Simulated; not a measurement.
# Bands by layer and vacuum level of monolayer T-PtS2, strain +3 %, part 2 of 2

How far below the vacuum do the levels of monolayer T-PtS2, strain +3 % lie, and where along the normal do they sit? Spin–orbit coupling is left out of the bands unless a step names it.

DFT, PBEsol, plane-wave PAW, scalar-relativistic; PAW set soft_1.

So far, gap on the k-mesh (eV): step 2 (relaxation) 1.85.

## 3. Layer-resolved bands, DOS and potential (continued)

The DOS has structure finer than the step of the table below, so its rows give means over 1 eV, whole bins alone (the curve runs from -16.0 to 7.85 eV). Peaks (eV: height): total -12.2: 4.61, -5.3: 5.33, -3.7: 6.50, -2.4: 5.28; S 3p -3.7: 2.78, -0.6: 3.33, -0.2: 2.95, 2.3: 2.52; Pt 5d -5.3: 3.00, -4.8: 1.41, -3.7: 3.27, -2.4: 4.06; S 3s -12.2: 3.94; Pt 6s -6.0: 0.290, 5.5: 0.522, 6.0: 0.456, 6.5: 0.727.

* holds the states left over by the projection beside any projected weight of its own. Table of DOS by E, zero at the valence-band maximum; means over each step; values in states/eV/cell:

| E (eV) | total | S 3p | Pt 5d | S 3s | Pt 6s | Pt 6p* |
| --- | --- | --- | --- | --- | --- | --- |
| -15 | 4.1e-5 | 0 | 0 | 2.3e-5 | 1.6e-5 | 0 |
| -14 | 0.466 | 0.0226 | 0.00693 | 0.284 | 0.150 | 6.5e-4 |
| -13 | 1.15 | 0.0528 | 0.0715 | 0.865 | 0.156 | 0.00337 |
| -12 | 2.38 | 0.0295 | 0.275 | 2.05 | 0.0140 | 0.00772 |
| -11 | 0.00369 | 3.4e-5 | 8.2e-5 | 0.00355 | 0 | 2.9e-5 |
| -10 | 0 | 0 | 0 | 0 | 0 | 0 |
| -9 | 0 | 0 | 0 | 0 | 0 | 0 |
| -8 | 0 | 0 | 0 | 0 | 0 | 0 |
| -7 | 0.0364 | 0.0191 | 0.00998 | 0.00103 | 0.00580 | 4.3e-4 |
| -6 | 2.27 | 1.04 | 0.971 | 0.0586 | 0.172 | 0.0260 |
| -5 | 3.24 | 1.47 | 1.51 | 0.133 | 0.0829 | 0.0384 |
| -4 | 3.01 | 1.28 | 1.50 | 0.112 | 0.0724 | 0.0401 |
| -3 | 1.81 | 0.463 | 1.27 | 0.0333 | 0.0137 | 0.0227 |
| -2 | 2.85 | 0.953 | 1.67 | 0.0837 | 0.0946 | 0.0447 |
| -1 | 3.12 | 2.01 | 0.972 | 0.0494 | 0.0178 | 0.0640 |
| 0 | 1.68 | 1.32 | 0.327 | 0.00777 | 0.00266 | 0.0234 |
| 1 | 0.0406 | 0.0220 | 0.0141 | 0.00255 | 3.7e-6 | 0.00189 |
| 2 | 2.89 | 1.75 | 0.912 | 0.125 | 9.7e-4 | 0.105 |
| 3 | 1.07 | 0.711 | 0.319 | 0.00945 | 1.5e-4 | 0.0300 |
| 4 | 0 | 0 | 0 | 0 | 0 | 0 |
| 5 | 0.261 | 0.0474 | 0.00421 | 0.0117 | 0.0741 | 0.124 |
| 6 | 2.03 | 0.272 | 0.0192 | 0.0522 | 0.393 | 1.29 |
| 7 | 2.65 | 0.178 | 0.0154 | 0.0480 | 0.319 | 2.09 |

This run's widths, added to any smearing of the DOS itself: Gaussian 0.2 eV, Lorentzian 0.1 eV plus 0.03 an eV of depth. Intensity against binding energy, zero at the valence-band maximum; values in % of the maximum within 13 eV:

```csv
binding energy (eV),21.2 eV,60 eV,600 eV,1486.7 eV,8047.8 eV
-1.0,1.05,0.976,1.13,0.913,0.819
-0.5,2.12,1.89,2.30,1.70,1.46
0.0,25.4,20.9,28.5,17.3,12.9
0.5,51.3,44.1,55.8,38.1,30.9
1.0,49.1,44.6,51.6,40.6,35.7
1.5,44.2,41.2,46.3,38.7,35.2
2.0,50.6,49.4,50.9,48.3,46.6
2.5,80.2,81.8,73.6,81.9,82.1
3.0,38.3,38.2,36.5,37.6,36.6
3.5,90.4,89.5,89.3,87.8,84.6
4.0,54.3,53.0,54.5,51.6,49.4
4.5,34.6,33.2,37.5,32.3,30.7
5.0,57.9,56.0,59.5,54.4,51.7
5.5,72.7,70.6,71.7,68.3,65.4
6.0,37.9,36.2,39.3,35.1,34.3
6.5,11.2,10.5,12.1,10.3,10.1
7.0,2.96,2.92,3.30,2.90,2.83
7.5,1.56,1.61,1.88,1.65,1.61
8.0,1.01,1.12,1.39,1.20,1.17
8.5,0.728,0.884,1.20,1.00,0.986
9.0,0.553,0.777,1.17,0.946,0.937
9.5,0.437,0.762,1.29,1.01,1.00
10.0,0.356,0.854,1.63,1.23,1.23
10.5,0.296,1.15,2.43,1.78,1.80
11.0,-,2.03,4.69,3.38,3.40
11.5,-,6.38,15.7,11.1,11.1
12.0,-,21.5,51.2,36.8,36.8
12.5,-,19.0,45.7,32.6,33.2
13.0,-,9.00,23.8,16.5,17.6
13.5,-,5.16,14.8,10.1,11.5
14.0,-,3.13,9.21,6.30,7.53
14.5,-,1.26,3.47,2.41,2.80
15.0,-,0.640,1.61,1.14,1.26
15.5,-,0.427,1.01,0.723,0.783
```

Maxima picked by a test of local sharpness, so broad peaks and shoulders can be missing; peaks within 0.45 eV of a curve's cut are left out. Valence peaks, by row:

| photon energy (eV) | binding energy (eV) | height (% of the maximum within 13 eV) | main shell | its share (%) |
| --- | --- | --- | --- | --- |
| 21.2 | 5.279 | 78.02 | Pt 5d | 80.35 |
| 21.2 | 3.629 | 100 | Pt 5d | 81.16 |
| 21.2 | 2.329 | 98.84 | Pt 5d | 90.65 |
| 21.2 | 1.229 | 56.08 | Pt 5d | 65.06 |
| 21.2 | 0.5789 | 54.01 | Pt 5d | 52.94 |
| 60 | 12.18 | 24.81 | S 3s | 59.01 |
| 60 | 5.279 | 75.82 | Pt 5d | 86.1 |
| 60 | 3.629 | 98.26 | Pt 5d | 85.99 |
| 60 | 2.379 | 100 | Pt 5d | 94.26 |
| 60 | 1.229 | 51.43 | Pt 5d | 73.87 |
| 60 | 0.6289 | 46.93 | Pt 5d | 65.47 |
| 600 | 12.18 | 58.74 | S 3s | 84.66 |
| 600 | 5.279 | 76.19 | Pt 5d | 72.12 |
| 600 | 3.629 | 100 | Pt 5d | 71.13 |
| 600 | 2.329 | 92.65 | Pt 5d | 84.74 |
| 600 | 1.229 | 58.92 | Pt 5d | 54.27 |
| 600 | 0.5789 | 58.42 | S 3p | 55.63 |
| 1487 | 12.18 | 42.22 | S 3s | 75.58 |
| 1487 | 5.279 | 73.22 | Pt 5d | 90.12 |
| 1487 | 3.629 | 96.1 | Pt 5d | 88.88 |
| 1487 | 2.379 | 100 | Pt 5d | 95.28 |
| 1487 | 1.279 | 47.49 | Pt 5d | 81.06 |
| 1487 | 0.6289 | 41.27 | Pt 5d | 75.25 |
| 8048 | 12.18 | 42.3 | S 3s | 74.73 |
| 8048 | 5.279 | 69.81 | Pt 5d | 95.66 |
| 8048 | 3.629 | 92.03 | Pt 5d | 93.93 |
| 8048 | 2.379 | 100 | Pt 5d | 96.43 |
| 8048 | 1.279 | 42.43 | Pt 5d | 91.8 |
| 8048 | 0.6789 | 34.53 | Pt 5d | 91.94 |

From the valence-band maximum. Table of planar mean, electrostatic potential by z:

```csv
z (Å),"planar mean, electrostatic potential (eV)"
0.0,6.27
0.5,6.27
1.0,6.27
1.5,6.27
2.0,6.27
2.5,6.27
3.0,6.27
3.5,6.27
4.0,6.27
4.5,6.27
5.0,6.25
5.5,6.19
6.0,5.88
6.5,4.41
7.0,-1.58
7.5,-6.05
8.0,-9.74
8.5,-12.6
9.0,-11.6
9.5,-7.89
10.0,-4.75
10.5,1.65
11.0,5.30
11.5,6.07
12.0,6.23
12.5,6.26
13.0,6.27
13.5,6.27
14.0,6.27
14.5,6.27
15.0,6.27
15.5,6.27
16.0,6.27
16.5,6.27
17.0,6.27
```

Shapes are the site's partial DOS without matrix elements, which overweights lines from ligand s bands. Intensity against emission energy less the core level's binding energy, zero at the valence-band maximum; read off at these points; values in % of the unpolarised maximum:

| emission energy less the core level's binding energy (eV) | S K-beta | S K-beta, E along x | S K-beta, E along y | S K-beta, E along z | S L2,3 | Pt L-beta5 |
| --- | --- | --- | --- | --- | --- | --- |
| -15.50 | 0.577 | 0.502 | 0.502 | 0.729 | 1.90 | 8.78 |
| -15.00 | 0.760 | 0.605 | 0.605 | 1.07 | 3.48 | 9.79 |
| -14.50 | 1.13 | 0.797 | 0.797 | 1.79 | 8.47 | 10.9 |
| -14.00 | 1.72 | 1.15 | 1.15 | 2.86 | 18.9 | 12.2 |
| -13.50 | 2.34 | 1.63 | 1.63 | 3.76 | 32.6 | 13.6 |
| -13.00 | 2.77 | 2.06 | 2.06 | 4.20 | 55.1 | 15.0 |
| -12.50 | 2.78 | 2.14 | 2.14 | 4.06 | 90.6 | 16.4 |
| -12.00 | 2.25 | 1.80 | 1.80 | 3.16 | 91.4 | 17.7 |
| -11.50 | 1.67 | 1.46 | 1.46 | 2.11 | 43.2 | 19.0 |
| -11.00 | 1.44 | 1.39 | 1.39 | 1.55 | 12.7 | 20.4 |
| -10.50 | 1.47 | 1.51 | 1.51 | 1.40 | 4.78 | 22.1 |
| -10.00 | 1.65 | 1.75 | 1.75 | 1.45 | 2.62 | 24.3 |
| -9.50 | 1.95 | 2.12 | 2.12 | 1.61 | 1.71 | 27.0 |
| -9.00 | 2.42 | 2.68 | 2.68 | 1.89 | 1.23 | 30.6 |
| -8.50 | 3.15 | 3.56 | 3.56 | 2.33 | 0.941 | 35.2 |
| -8.00 | 4.41 | 5.09 | 5.09 | 3.04 | 0.766 | 40.9 |
| -7.50 | 6.97 | 8.27 | 8.27 | 4.36 | 0.684 | 47.7 |
| -7.00 | 13.3 | 16.3 | 16.3 | 7.32 | 0.831 | 55.6 |
| -6.50 | 28.1 | 35.2 | 35.2 | 13.9 | 1.74 | 64.3 |
| -6.00 | 50.5 | 63.3 | 63.3 | 25.0 | 3.36 | 73.1 |
| -5.50 | 67.6 | 81.8 | 81.8 | 39.3 | 4.50 | 81.5 |
| -5.35 | 69.9 | 82.9 | 82.9 | 44.0 | 5.04 | 83.8 |
| -5.15 | 70.7 | 81.0 | 81.0 | 50.2 | 6.20 | 86.6 |
| -5.00 | 70.0 | 77.8 | 77.8 | 54.4 | 7.17 | 88.6 |
| -4.50 | 64.4 | 65.3 | 65.3 | 62.6 | 7.33 | 94.3 |
| -4.00 | 66.1 | 63.9 | 63.9 | 70.6 | 6.67 | 98.1 |
| -3.85 | 67.3 | 65.1 | 65.1 | 71.8 | 7.18 | 98.9 |
| -3.50 | 63.6 | 63.7 | 63.7 | 63.4 | 6.88 | 99.9 |
| -3.00 | 47.7 | 52.3 | 52.3 | 38.5 | 3.17 | 99.4 |
| -2.50 | 46.2 | 52.9 | 52.9 | 32.7 | 3.12 | 96.7 |
| -2.00 | 59.6 | 62.9 | 62.9 | 52.9 | 4.80 | 91.7 |
| -1.50 | 77.9 | 68.4 | 68.4 | 96.8 | 4.50 | 85.0 |
| -1.00 | 95.2 | 74.9 | 74.9 | 136 | 3.02 | 77.0 |
| -0.85 | 98.4 | 76.0 | 76.0 | 143 | 2.53 | 74.4 |
| -0.65 | 99.9 | 74.7 | 74.7 | 150 | 1.96 | 70.9 |
| -0.50 | 97.9 | 71.0 | 71.0 | 152 | 1.61 | 68.3 |
| 0.00 | 68.7 | 44.5 | 44.5 | 117 | 0.667 | 59.4 |
| 0.50 | 29.7 | 18.8 | 18.8 | 51.6 | 0.205 | 51.0 |
| 1.00 | 11.9 | 8.21 | 8.21 | 19.3 | 0.120 | 43.4 |

Sums over each group's atoms; left-over states aren't shared out by site. Site centres, by row:

| group | element | shell | occupied states | centre of occupied part (eV) | centre up to the window's top (eV) |
| --- | --- | --- | --- | --- | --- |
| layer 1 | S | 3s | 1.84 | -11.33 | -10.32 |
| layer 1 | S | 3p | 4.333 | -2.947 | -1.418 |
| layer 2 | Pt | 6s | 0.7823 | -8.077 | -0.5835 |
| layer 2 | Pt | 5d | 8.592 | -3.735 | -2.937 |
| layer 3 | S | 3s | 1.84 | -11.33 | -10.32 |
| layer 3 | S | 3p | 4.333 | -2.947 | -1.418 |

Recipe: projected DOS times atomic cross section and asymmetry factor (linear light, 54.7° from the polarisation), occupied states only, Fermi edge at 20 K, a Lorentzian width of 0.1 eV growing by 0.03 eV per eV of binding energy, and a resolution of 0.2 eV. Each atom is damped by exp[−depth/(λ cos θ)], θ = 60° from the normal, λ from the universal curve. Curves are cut 10 eV under the photon energy, above any shell that the free atom's threshold puts out of reach, or at the lower edge of the window: 11 eV at 21.2 eV, 16 eV at 60 eV, 16 eV at 600 eV, 16 eV at 1486.7 eV and 16 eV at 8047.8 eV. A star in tables and legends marks shells that hold the states left over by the projection (1.1 % of the filled ones), a stand-in for orbitals that the files don't project on. Matrix elements of the solid and inelastic losses aren't modelled, nor non-dipole terms, which matter above 3 keV.

How the area divides among the shells (%):

```csv
shell,21.2 eV,60 eV,600 eV,1486.7 eV,8047.8 eV
S 3s,0.0,6.9,19.6,14.5,14.9
S 3p,24.1,15.3,24.8,8.9,2.0
Pt 6s,0.1,0.1,0.7,0.8,2.9
Pt 5d,75.7,77.7,54.8,75.7,79.9
```

Cross sections used, in Mb an electron:

```csv
shell,21.2 eV,60 eV,600 eV,1486.7 eV,8047.8 eV
S 3s,-,0.19,0.0063,9.8e-4,1.5e-5
S 3p,1.1,0.18,0.0034,2.5e-4,8.4e-7
Pt 6s,0.067,0.011,0.0011,2.6e-4,1.4e-5
Pt 5d,3.6,1.1,0.0076,0.0022,3.4e-5
```

Regions along c: top from 10.3 to 13.8 Å, middle from 8.0 to 9.2 Å.

States with weight above 0.08 nearest the zero at K of the zone, within the window kept, -6.5 to 6.8 eV (levels that the program groups as degenerate share a row):

| E (eV) | weight, total | weight, top | weight, middle |
| --- | --- | --- | --- |
| -5.67 | 1.00 | 0.04 | 0.32 |
| -5.28 | 2.00 | 0.07 | 0.80 |
| -3.54 | 2.00 | 0.18 | 1.23 |
| -2.66 | 1.00 | 0.01 | 0.58 |
| -2.19 | 1.00 | 0.09 | 0.09 |
| -0.92 | 2.00 | 0.18 | 1.12 |
| 2.02 | 2.00 | 0.20 | 0.80 |

States with weight above 0.08 nearest the zero at Γ of the zone, within the window kept, -6.5 to 6.8 eV (levels that the program groups as degenerate share a row):

```csv
E (eV),"weight, total","weight, top","weight, middle"
-5.91,2.00,0.02,1.24
-5.09,1.00,0.13,0.43
-3.02,2.00,0.01,1.37
-0.72,1.00,0.12,0.28
-0.69,1.00,0.19,0.33
-0.55,2.00,0.12,0.26
3.08,2.00,0.14,0.71
5.27,1.00,0.30,0.11
5.57,1.00,0.18,0.21
6.17,1.00,0.30,0.03
```

States with weight above 0.08 nearest the zero at M of the zone, within the window kept, -6.5 to 6.8 eV (levels that the program groups as degenerate share a row):

```csv
E (eV),"weight, total","weight, top","weight, middle"
-5.13,1.00,0.02,0.50
-4.00,1.00,0.08,0.47
-3.84,1.00,0.10,0.21
-2.47,1.00,0.00,0.85
-2.47,1.00,0.04,0.24
-2.40,1.00,0.01,0.72
-1.75,1.00,0.09,0.48
-1.30,1.00,0.18,0.23
2.49,1.00,0.09,0.52
2.89,1.00,0.08,0.30
```

The largest force component on a free atom is 0.020 eV/Å, so the atoms are at rest for these settings too.

## 4. Results

| Item | Value |
| --- | --- |
| ionisation potential | 6.27 eV |
| electron affinity (Kohn–Sham) | 4.73 eV |

In words: The valence top of monolayer T-PtS2, strain +3 % lies 6.27 eV below the vacuum and the lowest empty level 4.73 eV. The gap on the path is indirect, from a point between K and Γ to a point between Γ and M. At 21.2 eV the valence spectrum has its highest listed peaks within 10.6 eV at 0.6 eV (Pt 5d), 1.2 eV (Pt 5d), 2.3 eV (Pt 5d), 3.6 eV (Pt 5d) and 5.3 eV (Pt 5d). At 1486.7 eV the valence spectrum has its highest listed peaks within 13 eV at 1.3 eV (Pt 5d), 2.4 eV (Pt 5d), 3.6 eV (Pt 5d), 5.3 eV (Pt 5d) and 12.2 eV (S 3s). The shell named is the one with most of the intensity, cross sections included, not always the one with most states there. The strain counts from the parent's lattice, not from this functional's own. Spin–orbit coupling is left out, which matters for the heavy atoms here. The affinity uses the Kohn–Sham gap, which is too small, so the true affinity is lower and the true ionisation potential usually higher.

What the underlying runs cost (PtS2, 3 atoms, cutoff 420 eV), all on 4 threads of Intel Xeon at 2.60GHz (Ice Lake), shared host:

| run | level | k-mesh | wall time |
| --- | --- | --- | --- |
| relaxation of atoms | PBEsol+D3(BJ) | 6×6×1 | 1.2 s |
| SCF, states at listed k-points and DOS | PBEsol | 12×12×1 | 3 s |

[Logs are printed without paths, hosts, clocks, repeated set-up lines and the standing remarks that a program may print on its own settings, such as how far it seeks lower states.]

[Hosts, paths, dates, database ids (printed as entryN), source tags and the programs' standing remarks are cut or masked in the printed files.]

[Maps of the electrostatic potential energy from the program leave out the sawtooth potential of an applied field or a dipole correction, so their vacuum need not be flat; work functions include it.]
